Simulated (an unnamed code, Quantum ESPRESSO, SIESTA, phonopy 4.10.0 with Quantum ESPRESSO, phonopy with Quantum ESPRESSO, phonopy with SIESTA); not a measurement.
## KBr (Pm-3m): bases and programs for finite displacements

How far do programs and bases agree on the phonons of KBr (Pm-3m)?

Program: Quantum ESPRESSO 7.5. Level of theory: DFT LDA, scalar-relativistic, plane waves, JTH PAW pseudopotentials (first level). Results are calculated unless marked as measured.

### 1. Starting point

The structure is cubic, space group Pm-3m (No. 221). The conventional cell has a = 4.043 Å, b = 4.043 Å, c = 4.043 Å, α = 90.00°, β = 90.00°, γ = 90.00°. K has 8 Br at 3.50 Å nearest. Br has 8 K at 3.50 Å nearest. Farther neighbours and most contacts between anions are not listed.

### 2. A first look

A cheap run with smearing and empty bands tells whether the crystal has a gap, which sets the smearing width and the k meshes later on.

This step: DFT LDA, scalar-relativistic, plane waves, PAW; PAW set soft_1 (unnamed code).

input.yaml

```yaml
crystal:
  lattice:
    - [4.043499, 0.0, 0.0]
    - [0.0, 4.043499, 0.0]
    - [0.0, 0.0, 4.043499]
  atoms:
    - { symbol: K, position: [0.0, 0.0, 0.0] }
    - { symbol: Br, position: [0.5, 0.5, 0.5] }
kpoints:
  mp_grid: { grid: [4, 4, 4] }
hamiltonian:
  xc: lda
  pseudopotentials: { kind: paw, paw: { folder: soft_1 }, xc_functional: pbe }
scf:
  occupations: { method: gaussian, width: 0.1 }
output:
  forces: true
  stress: true
  eigenvalues: true
```

Command:

```sh
dft run input.yaml --threads 4 --pin off --max-ram 9216MiB --backend cpu --events-out ev --progress --plain --runs-dir out
```

Numbers of over 12 decimals in the logs are rounded to 6 here.

What it wrote:

```text
Engine: dft, x86_64-unknown-linux-gnu
Pseudopotentials: kind: paw
Pseudopotential: K, paw, valence charge 9, recommended cutoff 420 eV (normal), soft_1/K.paw
Pseudopotential: Br, paw, valence charge 7, recommended cutoff 420 eV (normal), soft_1/Br.paw
Functional definition: SPW92
  exchange = slater_x
  correlation = pw_c
Crystal: 2 atoms, lattice volume = 66.111 Å³
Basis set: ecut = 420 eV, 1309 PW (Γ)
Bands: 12, of which v1, the nominal top of the filled ones, is band 8 counted from 1 (7 counted from 0)
Symmetry: 48 space group operations
Space group: Pm-3m (ITA 221), of the structure as read, at distance tolerance 4.0e-5 Å
k-points: 10 of 64
Non-local potential: K, projectors of the file, l = 0: 3, l = 1: 2, l = 2: 2
Non-local potential: Br, projectors of the file, l = 0: 2, l = 1: 2, l = 2: 2
PAW form: soft (Blöchl's): semilocal exchange-correlation on the pseudo side does not see the compensation charge
[...]
E_ewald      = -836.687102
  E_core_change = 0.464011  (= ΣΔE_core)
  E_smearing   = -0.000000  (= −TS)
  E_closure    = -0.000000  (closes the sum)
  Σ components = -4193.488705   (vs F -4193.488705, Δ=0.00e0)
--- Forces (eV/Å), atoms counted from 1 ---
  atom   1  K     -0.00000000     0.00000000     0.00000000
  atom   2  Br     0.00000000    -0.00000000     0.00000000
  max |Σ_I F_I| component: 3.37e-30 eV/Å
--- Stress (GPa, compression-positive) ---
       -2.600439       0.000000       0.000000
        0.000000      -2.600439       0.000000
        0.000000       0.000000      -2.600439
  P = ⅓ Tr σ = -2.6004 GPa (-26.004 kbar)
--- Band table (eV; the first three rows and the last of 10) ---
  k-point 0: bands = [... 4 lower, -9.9261, 1.7540, 1.7540, 1.7540, 5.4904, 7.6091, 7.6091, 11.4942]
  k-point 1: bands = [... 4 lower, -9.8533, 0.7259, 1.7668, 1.7668, 6.7126, 8.0737, 8.7135, 11.3584]
  k-point 2: bands = [... 4 lower, -9.7759, 0.0003, 1.7789, 1.7789, 8.1593, 8.9189, 9.3712, 10.7322]
  k-point 9: bands = [... 4 lower, -10.0433, 0.5593, 0.5593, 0.5593, 9.1220, 9.1220, 9.1220, 11.1872]
[key lines of the parts left out:]
SCF converged after 7 iterations
Free energy (F): -4193.488705 eV
Fermi energy:    3.758097 eV
```

Wall time 0.73 s (4 threads of Intel Xeon at 2.50GHz (Skylake/Cascade Lake), shared host); peak memory 0.3 GiB.

Worked out from the results:

* pressure: -2.600 GPa
* gap on the k-mesh: 3.468 eV
* volume per atom: 33.06 Å³

A gap of 3.5 eV opens on this mesh, so the crystal is taken as an insulator; the start stands at -2.6 GPa.

### 3. Relaxing the cell, Quantum ESPRESSO LDA

A level has its own equilibrium cell, which is sought here; levels that aren't relaxed below take the first one's cell. Plane waves with JTH PAW potentials: the basis doesn't move with the atoms and converges with the cutoff.

This step: DFT LDA, scalar-relativistic, plane waves, JTH PAW pseudopotentials (Quantum ESPRESSO 7.5).

relax.py

```python
import os
import numpy as np
from ase.io import read, write
from ase.calculators.espresso import Espresso, EspressoProfile
from ase.constraints import FixSymmetry
from ase.optimize import BFGS
from ase.filters import FrechetCellFilter

def calculator(label):
    return Espresso(profile=EspressoProfile(command='mpirun -n 4 pw.x -nk 4', pseudo_dir=os.path.abspath('pseudo')), directory=label,
                    pseudopotentials={'K': 'K.upf', 'Br': 'Br.upf'}, kpts=(6, 6, 6),
                    input_data=dict(ecutwfc=54.0, ecutrho=270.0, occupations='smearing', smearing='gaussian', degauss=0.002, conv_thr=1e-10,
                                    mixing_beta=0.7, electron_maxstep=200, tprnfor=True, tstress=True))

atoms = read('POSCAR')
atoms.set_constraint(FixSymmetry(atoms, symprec=1e-3))
atoms.calc = calculator('relax')
opt = BFGS(FrechetCellFilter(atoms), trajectory='relax.traj')
if not opt.run(fmax=0.002, steps=80):
    raise RuntimeError('relaxation not converged')
print('cell', atoms.cell.cellpar().round(4), 'volume per atom', round(atoms.get_volume() / len(atoms), 4))
```

POSCAR

```
K  Br
 1.0000000000000000
     4.0434989999999997    0.0000000000000000    0.0000000000000000
     0.0000000000000000    4.0434989999999997    0.0000000000000000
     0.0000000000000000    0.0000000000000000    4.0434989999999997
 K   Br 
   1   1
Direct
  0.0000000000000000  0.0000000000000000  0.0000000000000000
  0.5000000000000000  0.5000000000000000  0.5000000000000000
```

Command:

```sh
python relax.py
```

What it wrote:

```text
[clock times left out]
Step          Energy          fmax
BFGS:    0    -4187.974357        0.535921
BFGS:    1    -4187.986307        0.506069
BFGS:    2    -4188.057621        0.209272
BFGS:    3    -4188.066642        0.045489
BFGS:    4    -4188.067123        0.003080
BFGS:    5    -4188.067123        0.000129
cell [ 3.8333  3.8333  3.8333 90.     90.     90.    ] volume per atom 28.1645
```

Relaxation path:

| step | energy less that of the first step (eV) | volume (Å³) |
| --- | --- | --- |
| 1 | 0.0000 | 66.11 |
| 2 | -0.0120 | 65.36 |
| 3 | -0.0833 | 53.79 |
| 4 | -0.0923 | 56.95 |
| 5 | -0.0928 | 56.37 |
| 6 | -0.0928 | 56.33 |

```
conventional cell, symmetrised  before  after   change
                         a (Å)   4.043  3.833   -5.2 %
                         b (Å)   4.043  3.833   -5.2 %
                         c (Å)   4.043  3.833   -5.2 %
              volume (Å³/atom)   33.06  28.16  -14.8 %
```

The relaxed structure:

```cif
data_structure
_symmetry_space_group_name_H-M 'P 1'
_symmetry_Int_Tables_number 1
_cell_length_a 3.8333
_cell_length_b 3.8333
_cell_length_c 3.8333
_cell_angle_alpha 90.000
_cell_angle_beta 90.000
_cell_angle_gamma 90.000
_cell_volume 56.33
loop_
_atom_site_label
_atom_site_type_symbol
_atom_site_fract_x
_atom_site_fract_y
_atom_site_fract_z
_atom_site_occupancy
K1 K 0.00000 0.00000 0.00000 1
Br2 Br 0.50000 0.50000 0.50000 1
```

Numbers from this step:

```yaml
volume_per_atom: 28.16 Å³
```

The cutoff is raised for this step, since the stress converges more slowly than the forces and a low one would shrink the cell.

### 4. Displaced cells, Quantum ESPRESSO LDA (own cell)

Moving one atom of a 2×2×2 supercell by 0.01 Å and reading all forces gives a row of force constants; symmetry keeps the number of cells small.

forces.py

```python
import os
import numpy as np
from ase.io import read, write
from ase.calculators.espresso import Espresso, EspressoProfile
from glob import glob

def calculator(label):
    return Espresso(profile=EspressoProfile(command='mpirun -n 4 pw.x -nk 4', pseudo_dir=os.path.abspath('pseudo')), directory=label,
                    pseudopotentials={'K': 'K.upf', 'Br': 'Br.upf'}, kpts=(3, 3, 3),
                    input_data=dict(ecutwfc=40.0, ecutrho=200.0, occupations='smearing', smearing='gaussian', degauss=0.002, conv_thr=1e-10,
                                    mixing_beta=0.7, electron_maxstep=200, tprnfor=True, tstress=False))

forces = []
for name in sorted(glob('POSCAR-*')):
    atoms = read(name, format='vasp')
    atoms.calc = calculator(name.replace('POSCAR', 'disp'))
    forces.append(atoms.get_forces())
    print(name, 'energy', round(atoms.get_potential_energy(), 6), 'eV  largest force', round(float(abs(forces[-1]).max()), 5), 'eV/A', flush=True)
np.save('forces.npy', np.array(forces))
```

POSCAR

```
K  Br
 1.0000000000000000
     3.8333408000000011    0.0000000000000000    0.0000000000000000
     0.0000000000000000    3.8333408000000011    0.0000000000000000
     0.0000000000000000    0.0000000000000000    3.8333408000000011
 K   Br 
   1   1
Direct
  0.0000000000000000  0.0000000000000000  0.0000000000000000
  0.5000000000000000  0.5000000000000000  0.5000000000000000
```

displace.py

```python
import phonopy
from phonopy.interface.calculator import read_crystal_structure, write_supercells_with_displacements

cell, info = read_crystal_structure('POSCAR', interface_mode='vasp')
ph = phonopy.Phonopy(cell, supercell_matrix=[2, 2, 2], primitive_matrix='P')
ph.generate_displacements(distance=0.01)
write_supercells_with_displacements('vasp', ph.supercell, ph.supercells_with_displacements)
ph.save('phonopy_disp.yaml')
print(len(ph.supercells_with_displacements), 'displaced supercells of', len(ph.supercell), 'atoms')
```

Command:

```sh
python displace.py
python forces.py
```

What it wrote:

```text
POSCAR-001 energy -33504.518925 eV  largest force 0.01687 eV/A
POSCAR-002 energy -33504.51891 eV  largest force 0.01975 eV/A
```

The largest force components lie between 0.017 and 0.020 eV/Å. The forces are taken at 40 Ry, well under the cutoff of the relaxation, so they carry a larger basis error.

### 5. From forces to phonons, Quantum ESPRESSO LDA (own cell)

Forces over shifts give the constants, symmetry fills in the rest, and the drift of the forces is removed so that the acoustic modes vanish at Γ. Only wavevectors that fit the supercell are exact.

phonons.py

```python
import numpy as np
import phonopy

ph = phonopy.load('phonopy_disp.yaml', produce_fc=False, is_nac=False)
f = np.load('forces.npy')
ph.forces = f - f.mean(axis=1, keepdims=True)
ph.produce_force_constants()
ph.symmetrize_force_constants()
ph.run_mesh([2, 2, 2], is_gamma_center=True)
for q, w, x in zip(ph.mesh.qpoints, ph.mesh.weights, ph.mesh.frequencies):
    print('q', np.round(q, 4), 'weight', w, 'THz', np.round(x, 3))
ph.run_mesh([15, 15, 15], is_gamma_center=True)
ph.run_thermal_properties(temperatures=[100, 300], cutoff_frequency=0.05)
for t, F, S, C in zip(*ph.thermal_properties.thermal_properties):
    print(f'T {t:.0f} K  F {F:.3f} kJ/mol  S {S:.3f} J/K/mol  Cv {C:.3f} J/K/mol')
```

Command:

```sh
python phonons.py
```

What it wrote:

```text
q [0. 0. 0.] weight 1 THz [-0.    -0.    -0.     3.181  3.181  3.181]
q [-0.5  0.   0. ] weight 3 THz [1.73  1.73  2.438 2.438 3.306 4.705]
q [-0.5 -0.5  0. ] weight 3 THz [1.474 2.282 2.558 2.558 3.9   3.9  ]
q [-0.5 -0.5 -0.5] weight 1 THz [2.882 2.882 2.882 3.526 3.526 3.526]
T 100 K  F 1.532 kJ/mol  S 42.190 J/K/mol  Cv 42.824 J/K/mol
T 300 K  F -12.878 kJ/mol  S 93.685 J/K/mol  Cv 49.009 J/K/mol
```

Worked out from the results:

```yaml
share_of_modes_beyond_3i_cm_minus1_on_the_dense_interpolated_mesh: 0
mean_frequency: 92.1 cm⁻¹
debye_temperature_second_moment: 178 K
logarithmic_mean_frequency: 87.4 cm⁻¹
lowest_frequency_on_the_path: 0 cm⁻¹
highest_optical_zone_centre_mode_no_lo_to_term: 106.1 cm⁻¹
lowest_optical_zone_centre_mode: 106.1 cm⁻¹
lowest_mode_on_the_q_mesh_acoustic_ones_at_the_zone_centre_apart: 49.16 cm⁻¹
zero_point_energy_per_atom: 17.12 meV
heat_capacity_at_300_k: 24.51 J/(mol atoms K)
vibrational_entropy_at_300_k: 46.85 J/(mol atoms K)
```

No LO-TO term; unit eigenvectors of the mass-weighted matrix. Modes at Γ, with each element's share of the kinetic energy:

| mode | frequency (cm⁻¹) | symmetry | K % | Br % |
| --- | --- | --- | --- | --- |
| 1 | 0.0 | T1u | 33 | 67 |
| 2 | 0.0 | T1u | 33 | 67 |
| 3 | 0.0 | T1u | 33 | 67 |
| 4 | 106.1 | T1u | 67 | 33 |
| 5 | 106.1 | T1u | 67 | 33 |
| 6 | 106.1 | T1u | 67 | 33 |

Displacements in mode 4 (106.1 cm⁻¹), the largest set to 1:
```
K1   0.00  0.00  1.00
Br2  0.00  0.00 -0.49
```

Frequencies (cm⁻¹) at each irreducible wavevector; negative means imaginary. Frequencies by wavevector:

```
 q (fractions)  star  mode 1  mode 2  mode 3  mode 4  mode 5  mode 6
         0 0 0     1       0       0       0   106.1   106.1   106.1
      -0.5 0 0     3   57.69   57.69   81.33   81.33   110.3   156.9
   -0.5 -0.5 0     3   49.16   76.11   85.33   85.33   130.1   130.1
-0.5 -0.5 -0.5     1   96.13   96.13   96.13   117.6   117.6   117.6
```

Phonopy, no LO-TO term. Phonon branches along the path, in cm⁻¹:

```csv
point,branch 1,branch 2,branch 3,branch 4,branch 5,branch 6
Γ,0,0,0,106,106,106
halfway,34,34,80,97,97,132
X,58,58,81,81,110,157
halfway,54,77,79,88,117,142
M,49,76,85,85,130,130
halfway,42,68,85,90,116,126
Γ,0,0,0,106,106,106
halfway,71,71,80,109,116,116
R,96,96,96,118,118,118
halfway,74,79,85,101,115,133
X,58,58,81,81,110,157
jump to R,96,96,96,118,118,118
halfway,76,90,90,99,125,125
M,49,76,85,85,130,130
```

The phonon branches as a text plot (rows in cm⁻¹):

```
    154 |      ****                                    ***
    147 |     *    *
    141 |    *      *                                **
    134 |   *        **                             *
    127 |             *******                     **         ****
    121 |  *        **     ****            **** **        ***
    114 |         **         * *     ******************   **
    108 |**    ***            *******  **         **   ***
    101 |  *  *               ***    **             *       **
     95 |   **               *              ******   *    **
     88 |    **    **********              ***   ***  *    ******
     82 |   *  *******   ***            ***       ********  *  *
     75 |          *******  **         * *         ***       *  *
     69 |                     *       * *            **
     62 |        **          *         *               *      *
     56 |  *   ******                **                 **     *
     49 |     *      ******** **                                *
     42 |    *                 *    **
     36 |   *                *  *
     29 | *                   * *   *
     23 |  *                   *   *
     16 |*                      ** *
     10 | *                      *
      3 |*                        *
         Γ      X      M          Γ            R        X|R     M
```

The phonon density of states has structure finer than the step of the table below, so its rows give means over 5 cm⁻¹, whole bins alone (the curve runs from -10 to 171 cm⁻¹). Peaks (cm⁻¹: height): Br 53.8: 0.0469, 68.6: 0.0468, 84.5: 0.0916; K 83.4: 0.0687, 122.1: 0.0526.

Phonopy on the run's constants, 15x15x15 mesh, Gaussian sigma 2.0 cm-1. Table of phonon density of states by wavenumber; means over each step; values in 1/cm⁻¹/cell:

| wavenumber (cm⁻¹) | Br | K |
| --- | --- | --- |
| -5 | 1.3e-5 | 7.9e-6 |
| 0 | 9.2e-5 | 4.5e-5 |
| 5 | 1.2e-4 | 5.8e-5 |
| 10 | 5.5e-4 | 2.7e-4 |
| 15 | 5.7e-4 | 2.7e-4 |
| 20 | 0.00160 | 7.4e-4 |
| 25 | 0.00287 | 0.00127 |
| 30 | 0.00523 | 0.00222 |
| 35 | 0.00666 | 0.00262 |
| 40 | 0.00889 | 0.00313 |
| 45 | 0.0160 | 0.00457 |
| 50 | 0.0358 | 0.00623 |
| 55 | 0.0443 | 0.00543 |
| 60 | 0.0408 | 0.00422 |
| 65 | 0.0330 | 0.00443 |
| 70 | 0.0407 | 0.00471 |
| 75 | 0.0360 | 0.0110 |
| 80 | 0.0543 | 0.0444 |
| 85 | 0.0841 | 0.0606 |
| 90 | 0.0576 | 0.0409 |
| 95 | 0.0242 | 0.0330 |
| 100 | 0.0127 | 0.0338 |
| 105 | 0.0144 | 0.0346 |
| 110 | 0.0208 | 0.0365 |
| 115 | 0.0178 | 0.0426 |
| 120 | 0.0136 | 0.0499 |
| 125 | 0.0120 | 0.0502 |
| 130 | 0.00935 | 0.0465 |
| 135 | 0.00353 | 0.0293 |
| 140 | 0.00127 | 0.0193 |
| 145 | 5.4e-4 | 0.0137 |
| 150 | 1.8e-4 | 0.00899 |
| 155 | 3.9e-5 | 0.00396 |
| 160 | 1.1e-6 | 3.5e-4 |
| 165 | 0 | 6.0e-7 |

Harmonic thermodynamic functions per atom, summed by phonopy over a mesh off the zone centre; melting is ignored. Thermodynamic functions:

```
T (K)  F_vib (meV/atom)  S (J/mol-atom/K)  C_V (J/mol-atom/K)
    0             17.12                 0                   0
   50             15.74             8.366               14.45
  100              7.93              21.1               21.42
  200            -22.98             37.01               23.98
  300            -66.76             46.85               24.51
  400            -119.2             53.94                24.7
  500              -178             59.46               24.79
  600            -242.1             63.98               24.83
  700            -310.4             67.81               24.86
  800            -382.5             71.13               24.88
  900            -457.7             74.06               24.89
 1000            -535.9             76.69                24.9
```

The lowest mode on the 2×2×2 mesh, acoustic ones at Γ apart, lies at 49 cm⁻¹.

### 6. Forces on displaced supercells, SIESTA LDA DZP

Strictly confined atomic orbitals (DZP) keep the basis small; forces then carry an error of the basis and a ripple from the real-space grid.

This step: DFT LDA, numerical atomic orbitals (DZP), PseudoDojo norm-conserving pseudopotentials converted to PSML (SIESTA 5.4.2).

forces.py

```python
import os
import numpy as np
from ase.io import read, write
from ase.units import Rydberg
from ase.calculators.siesta import Siesta
from ase.calculators.siesta.parameters import Species
from glob import glob

def calculator(label):
    return Siesta(label='siesta', directory=label, command='mpirun -n 4 siesta < PREFIX.fdf > PREFIX.out', xc='PW92', basis_set='DZP',
                  energy_shift=0.002 * Rydberg, mesh_cutoff=800 * Rydberg, spin='non-polarized', pseudo_path=os.path.abspath('pseudo'), symlink_pseudos=True,
                  species=[Species(symbol=e, basis_set='DZP', pseudopotential=e + '.psml') for e in ['K', 'Br']],
                  fdf_arguments={'kgrid.MonkhorstPack': ['3 0 0 0.0', '0 3 0 0.0', '0 0 3 0.0'], 'SCF.DM.Tolerance': 1e-6, 'MaxSCFIterations': 200, 'SCF.MustConverge': True,
                                 'ElectronicTemperature': '0.01 eV', 'SCF.Mixer.Weight': 0.2, 'SCF.Mixer.History': 8, 'Diag.ParallelOverK': True,
                                 'Grid.CellSampling': ['0.5 0.5 0.0', '0.5 0.0 0.5', '0.0 0.5 0.5']})

forces = []
for name in sorted(glob('POSCAR-*')):
    atoms = read(name, format='vasp')
    atoms.calc = calculator(name.replace('POSCAR', 'disp'))
    forces.append(atoms.get_forces())
    print(name, 'energy', round(atoms.get_potential_energy(), 6), 'eV  largest force', round(float(abs(forces[-1]).max()), 5), 'eV/A', flush=True)
np.save('forces.npy', np.array(forces))
```

POSCAR is that of step 4.

displace.py is that of step 4.

Command:

```sh
python displace.py
python forces.py
```

What it wrote:

```text
POSCAR-001 energy -9973.641819 eV  largest force 0.02469 eV/A
POSCAR-002 energy -9973.641813 eV  largest force 0.02615 eV/A
```

Numbers from this step:

```
net force left over, by displaced cell : 8.00e-5, 1.00e-4 eV/Å
```

The largest force components lie between 0.025 and 0.026 eV/Å.

(Part 1 of 2 ends here.)

[Host names and launcher messages were left out of these logs when they were recorded.]

[Logs are printed without paths, hosts, clocks, repeated set-up lines and the standing remarks that a program may print on its own settings, such as how far it seeks lower states.]

[Hosts, paths, dates, database ids (printed as entryN), source tags and the programs' standing remarks are cut or masked in the printed files.]
